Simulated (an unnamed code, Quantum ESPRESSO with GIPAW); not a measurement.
## Shieldings and field gradients in SiS2

Aim: the magnetic shielding tensor of every site in SiS2 and the field gradients at its nuclei.

Method: DFT, PBEsol, plane-wave PAW (pslibrary 1.0.0 recipes), scalar-relativistic, GIPAW; a patched development version of the program, in Quantum ESPRESSO with GIPAW 8.0dev (patched build).

## 1. The structure

It takes space group I-42d (No. 122, tetragonal). Conventional cell: a = 5.420 Å, b = 5.420 Å, c = 8.718 Å, α = 90.00°, β = 90.00°, γ = 90.00°. Nearest to S lie 2 Si at 2.13 Å. Nearest to Si lie 4 S at 2.13 Å. Farther neighbours and most contacts between anions are not listed.

The cell is an entry of the Crystallography Open Database; it need not be the form that is stable at ambient conditions.

## 2. The SCF step

The shielding is a linear response of the occupied states, which this run provides. It is converged far beyond what an energy needs, since the response uses the wavefunctions themselves. No empty states are asked for: the response is solved without them. The mesh has a spacing of 0.28 Å⁻¹ at most. The PAW files were made with ld1.x from the pslibrary 1.0.0 recipes, with GIPAW reconstruction switched on.

The input, scf.in:

```
&control
  calculation = 'scf'
  prefix = 'x'
  outdir = './tmp/'
  pseudo_dir = './'
/
&system
  ibrav = 0
  nat = 6
  ntyp = 2
  ecutwfc = 55
  ecutrho = 330
  nbnd = 16
/
&electrons
  conv_thr = 1.0d-10
  mixing_beta = 0.7
  electron_maxstep = 100
/
ATOMIC_SPECIES
  S 32.060 S.pbesol-n-kjpaw_psl.1.0.0-gipaw.UPF
  Si 28.085 Si.pbesol-n-kjpaw_psl.1.0.0-gipaw.UPF
CELL_PARAMETERS angstrom
  -2.71000000 2.71000000 4.35900000
  2.71000000 -2.71000000 4.35900000
  2.71000000 2.71000000 -4.35900000
ATOMIC_POSITIONS crystal
  S 0.10220000 0.62500000 0.97720000
  S 0.87500000 0.89780000 0.52280000
  S 0.64780000 0.12500000 0.02280000
  S 0.37500000 0.35220000 0.47720000
  Si 0.75000000 0.25000000 0.50000000
  Si 0.00000000 0.00000000 0.00000000
K_POINTS automatic
  6 6 6 0 0 0
```

Command:

```console
mpirun -np 2 pw.x -nk 2 -in scf.in > scf.out
```

What it wrote:

```text
using ibrav=0 with symmetry is DISCOURAGED, use correct ibrav instead

     bravais-lattice index     =            0
     lattice parameter (alat)  =      10.9684  a.u.
     unit-cell volume          =     864.1359 (a.u.)^3
     number of atoms/cell      =            6
     number of atomic types    =            2
     number of electrons       =        32.00
     number of Kohn-Sham states=           16
     kinetic-energy cutoff     =      55.0000  Ry
     charge density cutoff     =     330.0000  Ry
     scf convergence threshold =      1.0E-10
     mixing beta               =       0.7000
     number of iterations used =            8  plain     mixing
     Exchange-correlation= SLA-PW-PSX-PSC
                           (   1   4  10   8   0   0   0)
[...]
S                 6.00    32.06000     S ( 1.00)
     Si                4.00    28.08500     Si( 1.00)

      8 Sym. Ops. (no inversion) found ( 4 have fractional translation)
[...]
number of k points=    30
[...]
Dense  grid:    87551 G-vectors     FFT dimensions: (  64,  64,  64)

     Smooth grid:    47547 G-vectors     FFT dimensions: (  60,  60,  54)

     Initial potential from superposition of free atoms

     starting charge      31.9988, renormalised to      32.0000
     Starting wfcs are   24 randomized atomic wfcs

     Self-consistent Calculation

     iteration #  1     ecut=    55.00 Ry     beta= 0.70
     Davidson diagonalization with overlap
     ethr =  1.00E-02,  avg # of iterations =  2.0

     Threshold (ethr) on eigenvalues was too large:
     Diagonalizing with lowered threshold

     Davidson diagonalization with overlap
     ethr =  6.65E-04,  avg # of iterations =  2.1

     total energy              =    -351.47566551 Ry
     estimated scf accuracy    <       0.19579581 Ry

     iteration #  2     ecut=    55.00 Ry     beta= 0.70
     Davidson diagonalization with overlap
     ethr =  6.12E-04,  avg # of iterations =  2.3

     total energy              =    -351.52237615 Ry
     estimated scf accuracy    <       0.04745661 Ry

     iteration #  3     ecut=    55.00 Ry     beta= 0.70
[...]
total energy              =    -351.53000556 Ry
     estimated scf accuracy    <       0.00133994 Ry

[...]
total energy              =    -351.53088926 Ry
[...]
iteration # 12     ecut=    55.00 Ry     beta= 0.70
     Davidson diagonalization with overlap
     ethr =  1.38E-11,  avg # of iterations =  2.0

     total energy              =    -351.53088926 Ry
     estimated scf accuracy    <          9.0E-10 Ry

     iteration # 13     ecut=    55.00 Ry     beta= 0.70
     Davidson diagonalization with overlap
     ethr =  2.81E-12,  avg # of iterations =  2.9

     End of self-consistent calculation
     [one-electron energies left out]

!    total energy              =    -351.53088926 Ry
     total all-electron energy =     -4346.850661 Ry
     estimated scf accuracy    <          2.0E-11 Ry

     The total energy is the sum of the following terms:
     one-electron contribution =       1.53282735 Ry
     hartree contribution      =      14.90183673 Ry
     xc contribution           =     -32.49240644 Ry
     ewald contribution        =     -86.82237210 Ry
     one-center paw contrib.   =    -248.65077481 Ry

     convergence has been achieved in  13 iterations
[...]
JOB DONE.
```

It converged in 13 cycles to an estimated accuracy of 2e-11 Ry, on 30 irreducible k-points.

## 3. Shieldings

The job finds the current that a weak uniform field induces (applied as a long wave, q_gipaw) and the field that this current makes at each nucleus. On atoms with p or d valence electrons much of the paramagnetic part arises close to the nucleus, where the PAW partial waves rebuild the true states. pawproj makes the reconstruction use the PAW data sets' own projectors.

The input, nmr.in:

```
&inputgipaw
  job = 'nmr'
  prefix = 'x'
  tmp_dir = './tmp/'
  restart_mode = 'from_scratch'
  verbosity = 'low'
  q_gipaw = 0.01
  spline_ps = .true.
  conv_threshold = 1.0d-14
  use_nmr_macroscopic_shape = .false.
  pawproj(1) = .true.
  pawproj(2) = .true.
/
```

Command:

```console
mpirun -np 2 gipaw.x -in nmr.in > nmr.out
```

What it wrote:

```text
[banner, memory and clock lines left out]
[a note of our patched build left out]

     Parallelizing q-star over 1 images

     IMPORTANT: XC functional enforced from input :
     Exchange-correlation= PBESOL
                           (   1   4  10   8   0   0   0)
     Any further DFT definition will be discarded
     Please, verify this is what you really want
[...]
alpha_pv=     28.7663 eV

     spline_ps is .false., expect some extrapolation errors

     q-space interpolation up to    66.00 Rydberg

     GIPAW job: nmr
     NMR macroscopic correction: no
[...]
Computing the magnetic susceptibility     isolve=0    ethr=  0.1000E-13
     Starting from scratch
     k-point #    1 of    30      pool #  1
[...]
End of magnetic susceptibility calculation

     f-sum rule (1st term):
           -34.2444          0.0000          0.0000
            -0.0000        -34.2444          0.0000
             0.0000          0.0000        -34.2303

     f-sum rule (2nd term):
            -0.4719         -0.0000         -0.0000
            -0.0000         -0.4719          0.0000
            -0.0000         -0.0000         -0.4861

     f-sum rule (should be   -34.7164):
           -34.7163          0.0000          0.0000
            -0.0000        -34.7163          0.0000
             0.0000          0.0000        -34.7165

[... susceptibilities left out ...]
     Contributions to the NMR chemical shifts: -------------------------------

     Macroscopic shape contribution in ppm:                    0.00
             0.0000          0.0000          0.0000
             0.0000          0.0000          0.0000
             0.0000          0.0000          0.0000

     Core contribution in ppm:

     Atom  1  S   pos: (  0.700351  0.212160 -0.187751)  core sigma:         978.84
     Atom  2  S   pos: (  0.254741  0.233450  0.938755)  core sigma:         978.84
     Atom  3  S   pos: ( -0.233450  0.254741  0.563253)  core sigma:         978.84
     Atom  4  S   pos: (  0.212160  0.233450  0.187751)  core sigma:         978.84
     Atom  5  Si  pos: (  0.000000  0.466901  0.375502)  core sigma:         836.91
     Atom  6  Si  pos: (  0.000000  0.000000  0.000000)  core sigma:         836.91

     Bare contribution in ppm:

     Atom  1  S   pos: (  0.700351  0.212160 -0.187751)  bare sigma:          16.64
[...]
Atom  2  S   pos: (  0.254741  0.233450  0.938755)  bare sigma:          16.64
[...]
Atom  3  S   pos: ( -0.233450  0.254741  0.563253)  bare sigma:          16.64
[...]
Atom  4  S   pos: (  0.212160  0.233450  0.187751)  bare sigma:          16.64
[...]
Atom  5  Si  pos: (  0.000000  0.466901  0.375502)  bare sigma:         -29.75
[...]
Atom  6  Si  pos: (  0.000000  0.000000  0.000000)  bare sigma:         -29.75
[...]
Diamagnetic contribution in ppm:

     Atom  1  S   pos: (  0.700351  0.212160 -0.187751)  dia sigma:          -5.52
[...]
Atom  2  S   pos: (  0.254741  0.233450  0.938755)  dia sigma:          -5.52
[...]
Atom  3  S   pos: ( -0.233450  0.254741  0.563253)  dia sigma:          -5.52
[...]
Atom  4  S   pos: (  0.212160  0.233450  0.187751)  dia sigma:          -5.52
[...]
Atom  5  Si  pos: (  0.000000  0.466901  0.375502)  dia sigma:           1.63
[...]
Atom  6  Si  pos: (  0.000000  0.000000  0.000000)  dia sigma:           1.63
[...]
Paramagnetic contribution in ppm:

     Atom  1  S   pos: (  0.700351  0.212160 -0.187751)  para sigma:        -691.67
[...]
Atom  2  S   pos: (  0.254741  0.233450  0.938755)  para sigma:        -691.67
[...]
Atom  3  S   pos: ( -0.233450  0.254741  0.563253)  para sigma:        -691.67
[...]
Atom  4  S   pos: (  0.212160  0.233450  0.187751)  para sigma:        -691.67
[...]
Atom  5  Si  pos: (  0.000000  0.466901  0.375502)  para sigma:        -520.18
[...]
Atom  6  Si  pos: (  0.000000  0.000000  0.000000)  para sigma:        -520.18
[...]
Paramagnetic US occ-occ contribution in ppm:

     Atom  1  S   pos: (  0.700351  0.212160 -0.187751)  para_oo sigma:          -2.29
[...]
Atom  2  S   pos: (  0.254741  0.233450  0.938755)  para_oo sigma:          -2.29
[...]
Atom  3  S   pos: ( -0.233450  0.254741  0.563253)  para_oo sigma:          -2.29
[...]
Atom  4  S   pos: (  0.212160  0.233450  0.187751)  para_oo sigma:          -2.29
[...]
Atom  5  Si  pos: (  0.000000  0.466901  0.375502)  para_oo sigma:          -2.36
[...]
Atom  6  Si  pos: (  0.000000  0.000000  0.000000)  para_oo sigma:          -2.36
[...]
Paramagnetic US L_R Q_R contribution in ppm:

     Atom  1  S   pos: (  0.700351  0.212160 -0.187751)  para_lq sigma:         124.90
[...]
Atom  2  S   pos: (  0.254741  0.233450  0.938755)  para_lq sigma:         124.90
[...]
Atom  3  S   pos: ( -0.233450  0.254741  0.563253)  para_lq sigma:         124.90
[...]
Atom  4  S   pos: (  0.212160  0.233450  0.187751)  para_lq sigma:         124.90
[...]
Atom  5  Si  pos: (  0.000000  0.466901  0.375502)  para_lq sigma:          25.73
[...]
Atom  6  Si  pos: (  0.000000  0.000000  0.000000)  para_lq sigma:          25.73
[...]
Total NMR chemical shifts in ppm: ---------------------------------------
     (adopting the Simpson convention for anisotropy and asymmetry)-----------

     Atom  1  S   pos: (  0.700351  0.212160 -0.187751)  Total sigma:         420.90
           458.2675          0.0000         61.4110
             0.0000        354.7596          0.0000
            -0.6526          0.0000        449.6708

     S       1    anisotropy:    -99.21    eta:    0.9278
[...]
Atom  2  S   pos: (  0.254741  0.233450  0.938755)  Total sigma:         420.90
[... its tensor is left out ...]
     Atom  3  S   pos: ( -0.233450  0.254741  0.563253)  Total sigma:         420.90
[... its tensor is left out ...]
     Atom  4  S   pos: (  0.212160  0.233450  0.187751)  Total sigma:         420.90
[... its tensor is left out ...]
     Atom  5  Si  pos: (  0.000000  0.466901  0.375502)  Total sigma:         311.97
           291.6831         35.0947         -0.0000
           -35.0947        291.6831         -0.0000
            -0.0000         -0.0000        352.5545

     Si      5    anisotropy:     60.87    eta:    0.0000
[...]
Atom  6  Si  pos: (  0.000000  0.000000  0.000000)  Total sigma:         311.97
[... its tensor is left out ...]
```

The f-sum rule is met to 1.0e-4 of 34.7 (2.9e-4 %). Converged shieldings require that this miss be small, but a small miss does not prove them.

From the symmetric part of each tensor, with principal values σ11 ≤ σ22 ≤ σ33: σ_iso is their mean, the span is σ33 − σ11 and the skew 3(σ_iso − σ22)/span. (gipaw.x prints an anisotropy in another convention.)

| site | atom no. | atoms in cell | σ_iso (ppm) | span (ppm) | skew |
| --- | --- | --- | --- | --- | --- |
| S | 1 | 4 | 420.9 | 129.9 | -0.06 |
| Si | 5 | 2 | 312.0 | 60.9 | 1.00 |

The macroscopic shape term is switched off. For a spherical sample the valence susceptibility of this run would add about 9 ppm to every site, a rough estimate, since the susceptibility converges slowly and lacks part of the PAW terms. Differences within the crystal don't depend on it, but shieldings of different compounds can't be compared to better than a few ppm without it.

An axis of order three or more runs through Si, so two principal values coincide and the skew is ±1. In this run the largest span is that of S (site symmetry 2), with principal values 354.8, 423.3 and 484.7 ppm.

## 4. Electric field gradients

33S has a quadrupole moment, which couples to the field gradient and broadens the lines. The gradient is a property of the ground-state density and needs no response; it is taken from a second code that counts the whole PAW charge. C_Q = eQV_zz/h, with Q = -0.0694 barn for 33S.

This step: DFT, PBEsol, plane-wave PAW, default files (PAW set soft_2), scalar-relativistic, field gradients (unnamed code), on the same atoms.

The gradients were asked for in a first single point on this cell, whose log ends:

```text
[... set-up, SCF cycles and energies left out ...]
--- PAW observables at the nuclei: V_zz in 10²¹ V/m², potentials from the cell's mean, atoms counted from 1 ---
  atom   1  S  V_zz =   -13.123885   η = 0.8315   by run symmetry: allowed   C_q = +22.0230 MHz
  atom   2  S  V_zz =   -13.123885   η = 0.8315   by run symmetry: allowed   C_q = +22.0230 MHz
  atom   3  S  V_zz =   -13.123885   η = 0.8315   by run symmetry: allowed   C_q = +22.0230 MHz
  atom   4  S  V_zz =   -13.123885   η = 0.8315   by run symmetry: allowed   C_q = +22.0230 MHz
  atom   5  Si V_zz =    +0.692412   η = 0.0000   by run symmetry: allowed
  atom   6  Si V_zz =    +0.692412   η = 0.0000   by run symmetry: allowed
--- Band table (eV; the first three rows and the last of 30) ---
  k-point 0: bands = ["-10.3480", "-7.8713", "-7.8713", "-7.3763", "-4.3952", "-0.9224", "-0.9224", "-0.2980", "-0.1357", "0.5949", "2.0311", "2.4947", "2.4947", "3.5621", "3.5621", "3.8994", "6.8598", "8.0912", "8.1850", "9.6003", "9.6003", "10.1347"]
  k-point 1: bands = ["-10.1991", "-8.0965", "-7.9236", "-7.4661", "-4.1632", "-1.5398", "-0.7850", "0.0475", "0.4443", "0.4930", "2.2945", "2.5163", "2.5265", "3.1051", "3.4751", "3.6064", "7.2360", "8.5195", "8.5611", "9.4059", "9.6175", "10.3346"]
  k-point 2: bands = ["-9.7837", "-8.5966", "-7.9956", "-7.7152", "-3.6184", "-2.2741", "-0.3616", "0.2830", "0.3339", "1.2829", "1.7707", "2.5496", "2.9491", "3.0764", "3.5083", "3.5630", "7.6974", "8.1709", "8.7183", "9.0663", "9.7292", "9.7426"]
  k-point 29: bands = ["-9.2279", "-9.2279", "-7.9779", "-7.9779", "-2.6182", "-2.6182", "-0.0510", "-0.0510", "1.5912", "1.5912", "2.0367", "2.0367", "2.1387", "2.1387", "3.7626", "3.7626", "7.3440", "7.3440", "7.3675", "7.3675", "9.8945", "9.8945"]

[the lines on potentials at the nuclei are left out]
```

Run time: 4.7 s. Hardware: 2 threads of Arm Neoverse V2, shared host; peak memory 0.38 GiB.

The same from gipaw.x, job efg, which warns that it leaves out the neighbours' augmentation charge. V_zz in 10²¹ V/m²:

| site | unnamed code | gipaw.x | η_Q, first | η_Q, second |
| --- | --- | --- | --- | --- |
| S | -13.124 | -12.954 | 0.83 | 0.83 |
| Si | 0.692 | 0.694 | 0.00 | 0.00 |

Gradients over 0.05 agree within 2 %.

The coupling of 33S on S (spin 3/2, C_Q 22.02 MHz) is strong: ν_Q = 3C_Q/[2I(2I−1)] reaches 36 % of the Zeeman splitting at 9.4 T. Second-order theory fails there; such lines are recorded static at high field, or by NQR.

## 5. NMR parameters by site

Covalently bonded atoms count as neighbours within 1.18 times the sum of their radii. Otherwise a cation's neighbours lie within 1.2 times its shortest bond (1.3 for large cations, each anion's radius taken off where they differ), and an anion's are the cations that count it.

| site | atom no. | atoms in cell | surroundings | bonds (Å) | σ_iso (ppm) | C_Q (MHz) | η_Q |
| --- | --- | --- | --- | --- | --- | --- | --- |
| S | 1 | 4 | bound to Si2 | 2.131 | 420.9 | 22.0 | 0.83 |
| Si | 5 | 2 | SiS4 | 2.131 | 312.0 | - | - |

## 6. What the settings change

Each row names what was changed: another mesh tests the sampling of the zone.

Changes of σ_iso (ppm) against the run above (PBEsol, cutoffs 55 and 330 Ry, mesh 6×6×6).

| run | f-sum miss | S | Si |
| --- | --- | --- | --- |
| mesh 4×4×4 (coarse on purpose) | 0.013 | -6.4 | -1.2 |

## 7. Results

- 29Si shielding without shape term: 312.0 ppm
- 33S shielding without shape term: 420.9 ppm
- 33S size of C_Q: 22.02 MHz

29Si has one site (SiS4), with isotropic shielding 312.0 ppm (shape term left out). A shift needs a reference, δ = σ_ref − σ, fixed on measured compounds; for 29Si of this kind at this level too few were at hand, or they scattered too widely about a line, so none is given. A finer mesh and a higher cutoff were not carried through on these files. The cheaper run with mesh 4×4×4 is off by 1.2 ppm on Si, and by 6.4 ppm at most. This build of gipaw.x prints that it is not audited and that its numbers are no references by themselves. It also reports spline_ps as false although the input sets it; why was not traced. 1 further run of this session failed or came with warnings and is not shown (1 stopped by an error).

[Banner, clock, file and message-heading lines were taken out of the pw.x and gipaw.x logs.]

[Logs are printed without paths, hosts, clocks, repeated set-up lines and the standing remarks that a program may print on its own settings, such as how far it seeks lower states.]

[Hosts, paths, dates, database ids (printed as entryN), source tags and the programs' standing remarks are cut or masked in the printed files.]

[Where no reference line passes its bar on scatter, no shift is given, so a measured shift of this compound may stand uncompared.]
